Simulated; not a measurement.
# Direct or indirect: WSeS sheet (P3m1)

```xyz
3
Lattice="3.2517 0.0000 0.0000 -1.6259 2.8161 0.0000 0.0000 0.0000 30.2642" Properties=species:S:1:pos:R:3 pbc="T T T"
W     1.6259    0.9387    9.5009
Se    0.0000    0.0000   11.2141
S     0.0000    0.0000    7.9633
```

Method: PBE, independent particles, without spin-orbit coupling, line width 0.15 eV (Gaussian). The band structure gives a fundamental gap of 1.70 eV. The spectrum of vertical transitions near the edge:

```
E (eV)  absorbance (%), E ∥ xy
  1.20                    0.00
  1.32                    0.00
  1.44                    0.03
  1.56                    0.41
  1.68                    1.85
  1.80                    3.62
  1.92                    4.24
  2.04                    4.30
  2.16                    4.36
  2.28                    4.94
  2.40                    8.02
  2.52                   13.75
  2.64                   16.57
  2.76                   16.26
  2.88                   16.24
```

Question: Is the gap direct or indirect, and about where do vertical transitions set in?

Answer: Direct: the band path has its least direct gap at the fundamental one, 1.70 eV, and the curves rise from there. Lines are broadened by 0.15 eV, which spreads the edge.

Note: cells built here by substitution need not match a known phase.

Wall times of the underlying runs (PBE, WSeS, 3 atoms, k-mesh 9×9×1, cutoff 420 eV), all on 4 threads of Intel Xeon Platinum 8375C at 2.90GHz (Ice Lake), shared host:

| run | dense mesh | wall time |
| --- | --- | --- |
| cell relaxation | – | 12 s |
| SCF and bands | – | 7.5 s |
| SCF and optical response | 18×18×1 | 56 s |

[Logs are printed without paths, hosts, clocks, repeated set-up lines and the standing remarks that a program may print on its own settings, such as how far it seeks lower states.]
